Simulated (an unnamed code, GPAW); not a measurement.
# CdI2 (model structure): what the settings do to the optical spectrum, part 2 of 2

Settings are changed, step by step, from a base run on CdI2 (model structure). The cell was made here by substitution or stacking, whether or not such a phase is known. The cell is first relaxed with the unnamed code.

GPAW 26.7.0; DFT, revPBE, plane-wave PAW (GPAW data sets), scalar-relativistic, RPA, optical limit.

So far. Step 3 (Ground state): There is a gap, 2.55 eV on this mesh (points off the mesh can give less), so no carriers' term is needed. Step 6 (Scissors of 1.5 eV): The static polarisability goes from 2.04 to 1.63 Å and the strongest peak goes from 5.50 to 6.99 eV.

### 7. Fewer bands

How many empty bands does the window need?

Contents of df.py:

```python
from gpaw.response.df import DielectricFunction

df = DielectricFunction('full.gpw', frequencies={'type': 'nonlinear', 'domega0': 0.03, 'omega2': 8},
                        ecut=50,
                        eta=0.2,
                        nbands=28,
                        truncation='2D',
                        txt='df.txt')
for direction in ['x']:
    df.get_polarizability(xc='RPA', direction=direction, filename=f'df_{direction}.csv')
```

The run is started by

```console
OMP_NUM_THREADS=1 python df.py
```

Numbers of over 12 decimals in the logs are rounded to 6 here.

Output:

```text
Using integrator: PointIntegrator
NonLinearFrequencyDescriptor(from 0.000 to 22.865 eV, 350 points)
Nonperiodic BCs:  [False False  True]
Using integrator: PointIntegrator
NonLinearFrequencyDescriptor(from 0.000 to 22.865 eV, 350 points)
Nonperiodic BCs:  [False False  True]

Calculating chi0 body with:
    Ground state adapter containing:
    Number of spins: 1
    Number of kpoints: 324
    Number of irreducible kpoints: 37
    Number of completely occupied states: 13
    Number of partially occupied states: 13

    Linear response parametrization:
    q_c: [0.0, 0.0, 0.0]
[...]
Calculating chi0 optical extensions with:
    Ground state adapter containing:
    Number of spins: 1
    Number of kpoints: 324
    Number of irreducible kpoints: 37
    Number of completely occupied states: 13
    Number of partially occupied states: 13

    Linear response parametrization:
    Number of frequency points: 350
    Planewave cutoff: 50.0
    Number of bands: 28
    Number of planewaves: 269
    Broadening (eta): 0.2
Integrating chi0 head and wings.

Symmetries of q_c:
    Direct symmetries (Uq -> q): 6
    Indirect symmetries (TUq -> q): 6
In total 12 allowed symmetries.

37 groups of equivalent kpoints. 88.580247% reduction.

Integral kind: spectral function wings
```

Read-outs, printed or worked out from the files:

```
static polarisability along x : 2.005 Å
strongest absorbance peak     : 5.497 eV
peak absorbance               : 10.99 %
```

The runs together. Table of absorbance of the free sheet by photon energy; read off at these points:

```tsv
photon energy (eV)	base run (%)	fewer bands (%)
0.00	0	0
0.50	0.00522	0.00518
1.00	0.0229	0.0227
1.50	0.0610	0.0605
2.00	0.145	0.144
2.50	0.393	0.388
3.00	1.82	1.79
3.50	4.16	4.09
3.94	7.64	7.49
4.00	7.48	7.35
4.50	5.77	5.68
5.00	7.56	7.41
5.50	10.9	11.0
6.00	8.24	8.26
6.50	8.69	8.56
6.76	9.47	-
7.00	8.97	-
7.50	8.81	-
8.00	7.20	-
8.39	8.08	-
8.50	7.91	-
9.00	7.15	-
9.50	6.09	-
10.00	5.76	-
10.50	5.59	-
11.00	5.23	-
11.50	4.79	-
12.00	4.53	-
12.50	4.48	-
13.00	4.17	-
13.50	4.26	-
14.00	3.98	-
14.50	4.06	-
```

The static polarisability goes from 2.04 to 2.01 Å and the strongest peak stays at 5.50 eV.

### 8. Local-field cutoff, 20 eV

Local fields come from the short-wavelength part of the response; the cutoff sets how many plane waves describe it.

Contents of df.py:

```python
from gpaw.response.df import DielectricFunction

df = DielectricFunction('full.gpw', frequencies={'type': 'nonlinear', 'domega0': 0.03, 'omega2': 8},
                        ecut=20,
                        eta=0.2,
                        nbands=60,
                        truncation='2D',
                        txt='df.txt')
for direction in ['z']:
    df.get_polarizability(xc='RPA', direction=direction, filename=f'df_{direction}.csv')
```

The run is started by

```console
OMP_NUM_THREADS=1 python df.py
```

Output:

```text
Using integrator: PointIntegrator
NonLinearFrequencyDescriptor(from 0.000 to 31.481 eV, 400 points)
Nonperiodic BCs:  [False False  True]
Using integrator: PointIntegrator
NonLinearFrequencyDescriptor(from 0.000 to 31.481 eV, 400 points)
Nonperiodic BCs:  [False False  True]

Calculating chi0 body with:
    Ground state adapter containing:
    Number of spins: 1
    Number of kpoints: 324
    Number of irreducible kpoints: 37
    Number of completely occupied states: 13
    Number of partially occupied states: 13

    Linear response parametrization:
    q_c: [0.0, 0.0, 0.0]
[...]
Calculating chi0 optical extensions with:
    Ground state adapter containing:
    Number of spins: 1
    Number of kpoints: 324
    Number of irreducible kpoints: 37
    Number of completely occupied states: 13
    Number of partially occupied states: 13

    Linear response parametrization:
    Number of frequency points: 400
    Planewave cutoff: 20.0
    Number of bands: 60
    Number of planewaves: 67
    Broadening (eta): 0.2
Integrating chi0 head and wings.

Symmetries of q_c:
    Direct symmetries (Uq -> q): 6
    Indirect symmetries (TUq -> q): 6
In total 12 allowed symmetries.

37 groups of equivalent kpoints. 88.580247% reduction.

Integral kind: spectral function wings
```

The local-field cutoff is low, so local fields may not be converged.

The Im polarisability per area has structure finer than the step of the table below, so its rows give means over 0.5 eV, whole bins alone (the curve runs from 0 to 15.0 eV). Peaks (eV: height): base run 12.10: 0.587; local-field cutoff, 20 eV 12.10: 0.565.

The runs together. Im polarisability per area against photon energy; means over each step:

```tsv
photon energy (eV)	base run (Å)	local-field cutoff, 20 eV (Å)
0.5	5.2e-4	5.2e-4
1.0	0.00107	0.00107
1.5	0.00169	0.00169
2.0	0.00247	0.00249
2.5	0.00368	0.00373
3.0	0.00675	0.00709
3.5	0.0181	0.0190
4.0	0.0294	0.0283
4.5	0.0369	0.0363
5.0	0.0253	0.0263
5.5	0.0336	0.0344
6.0	0.0616	0.0642
6.5	0.0774	0.0767
7.0	0.0928	0.0908
7.5	0.110	0.112
8.0	0.170	0.171
8.5	0.208	0.201
9.0	0.193	0.179
9.5	0.171	0.162
10.0	0.190	0.186
10.5	0.236	0.235
11.0	0.331	0.330
11.5	0.453	0.447
12.0	0.567	0.549
12.5	0.501	0.478
13.0	0.446	0.431
13.5	0.490	0.471
14.0	0.494	0.468
14.5	0.457	0.447
```

### 9. Result

Missteps, static runs and runs along another axis are left out of this table.

Results by setting:

```tsv
no.	run	static polarisability along x (Å)
1	dielectric function, RPA	2.04
2	scissors of 1.5 eV	1.63
3	fewer bands	2.005
```

### 10. Outcome

| Property | Result |
| --- | --- |
| static polarisability along x | 2.04 Å |
| strongest absorbance peak | 5.50 eV |
| peak absorbance | 10.9 % |

The static polarisability moves most in “scissors of 1.5 eV” (-20 %) and “fewer bands” (-2 %). In the base run the highest peak of the absorbance is 10.9 % of normally incident light, at 5.50 eV (E ∥ x, up to 15 eV). Across the runs of step 9 the static polarisability along x runs from 1.63 Å (scissors of 1.5 eV) to 2.04 Å (dielectric function, RPA). Excitons and phonon-assisted transitions are missing; revPBE gaps are as a rule too small, which pulls the onset down and the polarisability up. Spin-orbit coupling is left out although heavy atoms are present. The sum runs over mesh points, so small or evenly spaced maxima can still be ripples of the mesh. GPAW gives the polarisability directly, with the Coulomb interaction cut off across the sheet. In this version of GPAW the matrix elements of the optical limit are incomplete, which can lower ε − 1 by up to a tenth where first-row anions or d states rule, and shift it by more in d metals.

[Machine, clock and banner lines and Python warnings are left out of the logs.]

[Logs are printed without paths, hosts, clocks, repeated set-up lines and the standing remarks that a program may print on its own settings, such as how far it seeks lower states.]

[Hosts, paths, dates, database ids (printed as entryN), source tags and the programs' standing remarks are cut or masked in the printed files.]
